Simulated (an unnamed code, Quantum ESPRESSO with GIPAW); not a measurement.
# 29Si and 17O NMR of SiO2, calculated

The task is to compute NMR shifts of SiO2 site by site and to simulate its spectra.

Main program and level: Quantum ESPRESSO with GIPAW 8.0dev (patched build); DFT, PBEsol, plane-wave PAW (pslibrary 1.0.0 recipes), scalar-relativistic, GIPAW; a patched development version of the program.

## 1. Starting point

It takes space group I-4m2 (No. 119, tetragonal). Conventional cell: a = 7.194 Å, b = 7.194 Å, c = 12.127 Å, α = 90.00°, β = 90.00°, γ = 90.00°. Nearest to Si lie 4 O at 1.61 to 1.63 Å. Nearest to Si lie 4 O at 1.63 Å. Nearest to O lie 2 Si at 1.61 Å. Nearest to O lie 2 Si at 1.63 Å. Nearest to O lie 2 Si at 1.63 Å. Farther neighbours and most contacts between anions are not listed.

The cell is a computed entry of the Materials Project; it need not be the form that is stable at ambient conditions.

This structure had its atoms relaxed beforehand (DFT, PBEsol, plane-wave PAW (pslibrary 1.0.0 recipes), Quantum ESPRESSO with GIPAW), starting from the database entry, since shieldings follow bond lengths closely.

## 2. The SCF step

First the ground state. The response equations take the occupied wavefunctions as exact, so conv_thr is set much tighter than for an energy. No empty states are asked for: the response is solved without them. The mesh has a spacing of 0.42 Å⁻¹ at most. The PAW files were made with ld1.x from the pslibrary 1.0.0 recipes, with GIPAW reconstruction switched on.

scf.in reads:

```
&control
  calculation = 'scf'
  prefix = 'x'
  outdir = './tmp/'
  pseudo_dir = './'
/
&system
  ibrav = 0
  nat = 15
  ntyp = 2
  ecutwfc = 55
  ecutrho = 330
  nbnd = 40
/
&electrons
  conv_thr = 1.0d-10
  mixing_beta = 0.7
  electron_maxstep = 100
/
ATOMIC_SPECIES
  Si 28.085 Si.pbesol-n-kjpaw_psl.1.0.0-gipaw.UPF
  O 15.999 O.pbesol-n-kjpaw_psl.1.0.0-gipaw.UPF
CELL_PARAMETERS angstrom
  -3.59683960 3.59683960 6.06358622
  3.59683960 -3.59683960 6.06358622
  3.59683960 3.59683960 -6.06358622
ATOMIC_POSITIONS crystal
  Si 0.78784386 0.58219159 0.79434773
  Si 0.41780841 0.21215614 0.20565227
  Si 0.00650387 0.21215614 0.79434773
  Si 0.78784386 0.99349613 0.20565227
  Si 0.00000000 0.00000000 0.00000000
  O 0.93462718 0.43462718 0.86925436
  O 0.56537282 0.43462718 0.50000000
  O 0.93462718 0.06537282 0.50000000
  O 0.56537282 0.06537282 0.13074564
  O 0.26765772 0.26765772 -0.00000000
  O 0.73234228 0.73234228 0.00000000
  O 0.89507612 0.07843805 0.81663807
  O 0.92156195 0.73820002 0.81663807
  O 0.92156195 0.10492388 0.18336193
  O 0.26179998 0.07843805 0.18336193
K_POINTS automatic
  3 3 3 0 0 0
```

On the command line:

```sh
$ mpirun -np 4 pw.x -nk 4 -in scf.in > scf.out
```

The log of the run:

```text
using ibrav=0 with symmetry is DISCOURAGED, use correct ibrav instead

     bravais-lattice index     =            0
     lattice parameter (alat)  =      14.9565  a.u.
     unit-cell volume          =    2117.5238 (a.u.)^3
     number of atoms/cell      =           15
     number of atomic types    =            2
     number of electrons       =        80.00
     number of Kohn-Sham states=           40
     kinetic-energy cutoff     =      55.0000  Ry
     charge density cutoff     =     330.0000  Ry
     scf convergence threshold =      1.0E-10
     mixing beta               =       0.7000
     number of iterations used =            8  plain     mixing
     Exchange-correlation= SLA-PW-PSX-PSC
                           (   1   4  10   8   0   0   0)
[...]
Si                4.00    28.08500     Si( 1.00)
     O                 6.00    15.99900     O ( 1.00)

      8 Sym. Ops. (no inversion) found
[...]
number of k points=     6
[...]
Dense  grid:   214403 G-vectors     FFT dimensions: (  90,  90,  90)

     Smooth grid:   116727 G-vectors     FFT dimensions: (  72,  72,  72)

     Check: negative core charge=   -0.000003

     Initial potential from superposition of free atoms

     starting charge      79.9973, renormalised to      80.0000
     Starting wfcs are   60 randomized atomic wfcs

     Self-consistent Calculation

     iteration #  1     ecut=    55.00 Ry     beta= 0.70
     Davidson diagonalization with overlap
     ethr =  1.00E-02,  avg # of iterations =  2.0

     total energy              =    -637.91297375 Ry
     estimated scf accuracy    <       4.83238250 Ry

     iteration #  2     ecut=    55.00 Ry     beta= 0.70
     Davidson diagonalization with overlap
     ethr =  6.04E-03,  avg # of iterations =  6.5

     total energy              =    -640.99790328 Ry
     estimated scf accuracy    <       2.04946262 Ry

     iteration #  3     ecut=    55.00 Ry     beta= 0.70
     Davidson diagonalization with overlap
     ethr =  2.56E-03,  avg # of iterations =  3.2

     total energy              =    -640.90999860 Ry
     estimated scf accuracy    <       0.62736591 Ry

[...]
negative rho (up, down):  1.182E-06 0.000E+00

[...]
negative rho (up, down):  1.307E-06 0.000E+00

[...]
negative rho (up, down):  6.880E-07 0.000E+00

[...]
total energy              =    -641.45961430 Ry
[...]
iteration # 32     ecut=    55.00 Ry     beta= 0.70
     Davidson diagonalization with overlap
     ethr =  2.81E-12,  avg # of iterations =  1.8

     negative rho (up, down):  1.076E-06 0.000E+00

     total energy              =    -641.45961430 Ry
     estimated scf accuracy    <          1.6E-09 Ry

     iteration # 33     ecut=    55.00 Ry     beta= 0.70
     Davidson diagonalization with overlap
     ethr =  2.03E-12,  avg # of iterations =  5.5

     negative rho (up, down):  1.075E-06 0.000E+00

     End of self-consistent calculation
     [one-electron energies left out]

!    total energy              =    -641.45961430 Ry
     total all-electron energy =     -4396.993334 Ry
     estimated scf accuracy    <          3.9E-11 Ry

     The total energy is the sum of the following terms:
     one-electron contribution =    -430.62688604 Ry
     hartree contribution      =     248.18050473 Ry
     xc contribution           =    -105.95424465 Ry
     ewald contribution        =     -88.57990416 Ry
     one-center paw contrib.   =    -264.47908418 Ry

     convergence has been achieved in  33 iterations
[...]
JOB DONE.
```

Run time: 3.8 min. Hardware: 4 MPI ranks of Arm Neoverse V1, shared host; peak memory 1.6 GiB.

It converged in 33 cycles to an estimated accuracy of 4e-11 Ry, on 6 irreducible k-points.

## 3. Magnetic response

The job finds the current that a weak uniform field induces (applied as a long wave, q_gipaw) and the field that this current makes at each nucleus. On atoms with p or d valence electrons much of the paramagnetic part arises close to the nucleus, where the PAW partial waves rebuild the true states. pawproj makes the reconstruction use the PAW data sets' own projectors.

nmr.in reads:

```
&inputgipaw
  job = 'nmr'
  prefix = 'x'
  tmp_dir = './tmp/'
  restart_mode = 'from_scratch'
  verbosity = 'low'
  q_gipaw = 0.01
  spline_ps = .true.
  conv_threshold = 1.0d-11
  use_nmr_macroscopic_shape = .false.
  pawproj(1) = .true.
  pawproj(2) = .true.
/
```

On the command line:

```sh
$ mpirun -np 4 gipaw.x -in nmr.in > nmr.out
```

The log of the run:

```text
[banner, memory and clock lines left out]
[a note of our patched build left out]

     Parallelizing q-star over 1 images

     IMPORTANT: XC functional enforced from input :
     Exchange-correlation= PBESOL
                           (   1   4  10   8   0   0   0)
     Any further DFT definition will be discarded
     Please, verify this is what you really want

     Check: negative core charge=   -0.000003

     negative rho (up, down):  1.075E-06 0.000E+00
[...]
alpha_pv=     38.6536 eV

     spline_ps is .false., expect some extrapolation errors

     q-space interpolation up to    66.00 Rydberg

     GIPAW job: nmr
     NMR macroscopic correction: no
[...]
Computing the magnetic susceptibility     isolve=0    ethr=  0.1000E-10
     Starting from scratch
     k-point #    1 of     6      pool #  1    cpu time:       1.8
[...]
End of magnetic susceptibility calculation

     f-sum rule (1st term):
           -75.3890         -0.0000         -0.0000
            -0.0000        -75.3890          0.0000
            -0.0000         -0.0000        -75.3864

     f-sum rule (2nd term):
            -1.7289         -0.0000         -0.0000
            -0.0000         -1.7289         -0.0000
            -0.0000         -0.0000         -1.7323

     f-sum rule (should be   -77.1129):
           -77.1179         -0.0000         -0.0000
            -0.0000        -77.1179          0.0000
            -0.0000         -0.0000        -77.1186

[... susceptibilities left out ...]
     Contributions to the NMR chemical shifts: -------------------------------

     Macroscopic shape contribution in ppm:                    0.00
             0.0000          0.0000          0.0000
             0.0000          0.0000          0.0000
             0.0000          0.0000          0.0000

     Core contribution in ppm:

     Atom  1  Si  pos: (  0.267535  0.454454  0.441047)  core sigma:         836.91
     Atom  2  Si  pos: ( -0.000000  0.186919  0.325075)  core sigma:         836.91
     Atom  3  Si  pos: (  0.454454  0.267535 -0.441047)  core sigma:         836.91
     Atom  4  Si  pos: (  0.186919 -0.000000  1.207170)  core sigma:         836.91
     Atom  5  Si  pos: (  0.000000  0.000000  0.000000)  core sigma:         836.91
     Atom  6  O   pos: (  0.167809  0.622263  0.383061)  core sigma:         270.50
     Atom  7  O   pos: (  0.167809  0.286645  0.383061)  core sigma:         270.50
     Atom  8  O   pos: ( -0.167809  0.622263  0.383061)  core sigma:         270.50
     Atom  9  O   pos: ( -0.167809  0.286645  0.383061)  core sigma:         270.50
     Atom 10  O   pos: (  0.000000 -0.000000  0.410117)  core sigma:         270.50
     Atom 11  O   pos: (  0.000000 -0.000000  1.122128)  core sigma:         270.50
     Atom 12  O   pos: ( -0.000000  0.742248  0.120186)  core sigma:         270.50
     Atom 13  O   pos: (  0.287795  0.454454  0.645936)  core sigma:         270.50
     Atom 14  O   pos: ( -0.287795  0.454454  0.645936)  core sigma:         270.50
     Atom 15  O   pos: (  0.000000  0.166659  0.120186)  core sigma:         270.50

     Bare contribution in ppm:

     Atom  1  Si  pos: (  0.267535  0.454454  0.441047)  bare sigma:         -24.41
[...]
Atom  2  Si  pos: ( -0.000000  0.186919  0.325075)  bare sigma:         -24.41
[...]
Atom  3  Si  pos: (  0.454454  0.267535 -0.441047)  bare sigma:         -24.41
[...]
Atom  4  Si  pos: (  0.186919 -0.000000  1.207170)  bare sigma:         -24.41
[...]
Atom  5  Si  pos: (  0.000000  0.000000  0.000000)  bare sigma:         -24.94
[...]
Atom  6  O   pos: (  0.167809  0.622263  0.383061)  bare sigma:          63.12
[...]
Atom  7  O   pos: (  0.167809  0.286645  0.383061)  bare sigma:          63.12
[...]
Atom  8  O   pos: ( -0.167809  0.622263  0.383061)  bare sigma:          63.12
[...]
Atom  9  O   pos: ( -0.167809  0.286645  0.383061)  bare sigma:          63.12
[...]
Atom 10  O   pos: (  0.000000 -0.000000  0.410117)  bare sigma:          61.95
[...]
Atom 11  O   pos: (  0.000000 -0.000000  1.122128)  bare sigma:          61.95
[...]
Atom 12  O   pos: ( -0.000000  0.742248  0.120186)  bare sigma:          60.42
[...]
Atom 13  O   pos: (  0.287795  0.454454  0.645936)  bare sigma:          60.42
[...]
Atom 14  O   pos: ( -0.287795  0.454454  0.645936)  bare sigma:          60.42
[...]
Atom 15  O   pos: (  0.000000  0.166659  0.120186)  bare sigma:          60.42
[...]
Diamagnetic contribution in ppm:

     Atom  1  Si  pos: (  0.267535  0.454454  0.441047)  dia sigma:           1.88
[...]
Atom  2  Si  pos: ( -0.000000  0.186919  0.325075)  dia sigma:           1.88
[...]
Atom  3  Si  pos: (  0.454454  0.267535 -0.441047)  dia sigma:           1.88
[...]
Atom  4  Si  pos: (  0.186919 -0.000000  1.207170)  dia sigma:           1.88
[...]
Atom 15  O   pos: (  0.000000  0.166659  0.120186)  para sigma:          60.58
[...]
Paramagnetic US occ-occ contribution in ppm:

     Atom  1  Si  pos: (  0.267535  0.454454  0.441047)  para_oo sigma:          -3.51
[...]
Atom  2  Si  pos: ( -0.000000  0.186919  0.325075)  para_oo sigma:          -3.51
[...]
Atom  3  Si  pos: (  0.454454  0.267535 -0.441047)  para_oo sigma:          -3.51
[...]
Atom  4  Si  pos: (  0.186919 -0.000000  1.207170)  para_oo sigma:          -3.51
[...]
Atom  5  Si  pos: (  0.000000  0.000000  0.000000)  para_oo sigma:          -3.31
[...]
Atom  6  O   pos: (  0.167809  0.622263  0.383061)  para_oo sigma:          -2.19
[...]
Atom  7  O   pos: (  0.167809  0.286645  0.383061)  para_oo sigma:          -2.19
[...]
Atom  8  O   pos: ( -0.167809  0.622263  0.383061)  para_oo sigma:          -2.19
[...]
Atom  9  O   pos: ( -0.167809  0.286645  0.383061)  para_oo sigma:          -2.19
[...]
Atom 10  O   pos: (  0.000000 -0.000000  0.410117)  para_oo sigma:          -2.17
[...]
Atom 11  O   pos: (  0.000000 -0.000000  1.122128)  para_oo sigma:          -2.17
[...]
Atom 12  O   pos: ( -0.000000  0.742248  0.120186)  para_oo sigma:          -2.13
[...]
Atom 13  O   pos: (  0.287795  0.454454  0.645936)  para_oo sigma:          -2.13
[...]
Atom 14  O   pos: ( -0.287795  0.454454  0.645936)  para_oo sigma:          -2.13
[...]
Atom 15  O   pos: (  0.000000  0.166659  0.120186)  para_oo sigma:          -2.13
[...]
Paramagnetic US L_R Q_R contribution in ppm:

     Atom  1  Si  pos: (  0.267535  0.454454  0.441047)  para_lq sigma:           1.89
[...]
Atom  2  Si  pos: ( -0.000000  0.186919  0.325075)  para_lq sigma:           1.89
[...]
Atom  3  Si  pos: (  0.454454  0.267535 -0.441047)  para_lq sigma:           1.89
[...]
Atom  4  Si  pos: (  0.186919 -0.000000  1.207170)  para_lq sigma:           1.89
[...]
Atom  5  Si  pos: (  0.000000  0.000000  0.000000)  para_lq sigma:           1.36
[...]
Atom  6  O   pos: (  0.167809  0.622263  0.383061)  para_lq sigma:        -202.61
[...]
Atom  7  O   pos: (  0.167809  0.286645  0.383061)  para_lq sigma:        -202.61
[...]
Atom  8  O   pos: ( -0.167809  0.622263  0.383061)  para_lq sigma:        -202.61
[...]
Atom  9  O   pos: ( -0.167809  0.286645  0.383061)  para_lq sigma:        -202.61
[...]
Atom 10  O   pos: (  0.000000 -0.000000  0.410117)  para_lq sigma:        -203.07
[...]
Atom 11  O   pos: (  0.000000 -0.000000  1.122128)  para_lq sigma:        -203.07
[...]
Atom 12  O   pos: ( -0.000000  0.742248  0.120186)  para_lq sigma:        -203.45
[...]
Atom 13  O   pos: (  0.287795  0.454454  0.645936)  para_lq sigma:        -203.45
[...]
Atom 14  O   pos: ( -0.287795  0.454454  0.645936)  para_lq sigma:        -203.45
[...]
Atom 15  O   pos: (  0.000000  0.166659  0.120186)  para_lq sigma:        -203.45
[...]
Total NMR chemical shifts in ppm: ---------------------------------------
     (adopting the Simpson convention for anisotropy and asymmetry)-----------

     Atom  1  Si  pos: (  0.267535  0.454454  0.441047)  Total sigma:         428.61
           428.0455         -0.0000          0.0282
            -0.0000        434.8387          0.0000
            -5.1667          0.0000        422.9378

     Si      1    anisotropy:    -10.11    eta:    0.8495
[...]
Atom  2  Si  pos: ( -0.000000  0.186919  0.325075)  Total sigma:         428.61
[... its tensor is left out ...]
     Atom  3  Si  pos: (  0.454454  0.267535 -0.441047)  Total sigma:         428.61
[... its tensor is left out ...]
     Atom  4  Si  pos: (  0.186919 -0.000000  1.207170)  Total sigma:         428.61
[... its tensor is left out ...]
     Atom  5  Si  pos: (  0.000000  0.000000  0.000000)  Total sigma:         418.16
           421.1151         -0.0000          0.0000
            -0.0000        421.1151          0.0000
             0.0000          0.0000        412.2520

     Si      5    anisotropy:     -8.86    eta:    0.0000
[...]
Atom  6  O   pos: (  0.167809  0.622263  0.383061)  Total sigma:         213.84
           227.4036        -39.1289         20.4083
           -39.1289        227.4036        -20.4083
            19.5179        -19.5179        186.7078

     O       6    anisotropy:     92.50    eta:    0.1710
[...]
Atom  7  O   pos: (  0.167809  0.286645  0.383061)  Total sigma:         213.84
[... its tensor is left out ...]
     Atom  8  O   pos: ( -0.167809  0.622263  0.383061)  Total sigma:         213.84
[... its tensor is left out ...]
     Atom  9  O   pos: ( -0.167809  0.286645  0.383061)  Total sigma:         213.84
[... its tensor is left out ...]
     Atom 10  O   pos: (  0.000000 -0.000000  0.410117)  Total sigma:         209.27
           194.4692         -0.0000          0.0000
             0.0000        240.9101          0.0000
             0.0000          0.0000        192.4422

     O      10    anisotropy:     47.45    eta:    0.0641
[...]
Atom 11  O   pos: (  0.000000 -0.000000  1.122128)  Total sigma:         209.27
[... its tensor is left out ...]
     Atom 12  O   pos: ( -0.000000  0.742248  0.120186)  Total sigma:         204.23
           186.3595         -0.0000         -0.0000
            -0.0000        202.2416        -24.1557
            -0.0000        -21.1387        224.0959

     O      12    anisotropy:     51.12    eta:    0.0488
[...]
Atom 13  O   pos: (  0.287795  0.454454  0.645936)  Total sigma:         204.23
[... its tensor is left out ...]
     Atom 14  O   pos: ( -0.287795  0.454454  0.645936)  Total sigma:         204.23
[... its tensor is left out ...]
     Atom 15  O   pos: (  0.000000  0.166659  0.120186)  Total sigma:         204.23
[... its tensor is left out ...]
```

Elapsed: 16 min, on 4 MPI ranks; peak memory 0.87 GiB.

The f-sum rule is met to 0.0057 of 77.1 (0.007 %). Converged shieldings require that this miss be small, but a small miss does not prove them.

From the symmetric part of each tensor, with principal values σ11 ≤ σ22 ≤ σ33: σ_iso is their mean, the span is σ33 − σ11 and the skew 3(σ_iso − σ22)/span. (gipaw.x prints an anisotropy in another convention.)

```
 site  atom no.  atoms in cell  σ_iso (ppm)  span (ppm)   skew
Si(1)         1              4        428.6        13.0  -0.12
Si(2)         5              1        418.2         8.9  -1.00
 O(1)         6              4        213.8        97.8   0.78
 O(2)        10              2        209.3        48.5   0.92
 O(3)        12              4        204.2        52.0   0.94
```

The macroscopic shape term is switched off. For a spherical sample the valence susceptibility of this run would add about 5 ppm to every site, a rough estimate, since the susceptibility converges slowly and lacks part of the PAW terms. Differences within the crystal don't depend on it, but shieldings of different compounds can't be compared to better than a few ppm without it.

An axis of order three or more runs through Si(2), so two principal values coincide and the skew is ±1. In this run the largest span is that of O(1) (site symmetry 2), with principal values 177.7, 188.3 and 275.5 ppm.

How the isotropic values are made up (ppm). The core part is that of the free atom's core; bare is the current of the smooth valence states; the last two are what the PAW spheres add to the diamagnetic and the paramagnetic current:

| site | core | bare | reconstruction, dia | reconstruction, para |
| --- | --- | --- | --- | --- |
| Si(1) | 836.9 | -24.4 | 1.9 | -385.8 |
| Si(2) | 836.9 | -24.9 | 1.9 | -395.7 |
| O(1) | 270.5 | 63.1 | 18.6 | -138.4 |
| O(2) | 270.5 | 62.0 | 18.3 | -141.5 |
| O(3) | 270.5 | 60.4 | 18.3 | -145.0 |

(Continued in part 2 of 2.)

[Banner, clock, file and message-heading lines were taken out of the pw.x and gipaw.x logs.]

[Logs are printed without paths, hosts, clocks, repeated set-up lines and the standing remarks that a program may print on its own settings, such as how far it seeks lower states.]

[Hosts, paths, dates, database ids (printed as entryN), source tags and the programs' standing remarks are cut or masked in the printed files.]

[Where no reference line passes its bar on scatter, no shift is given, so a measured shift of this compound may stand uncompared.]
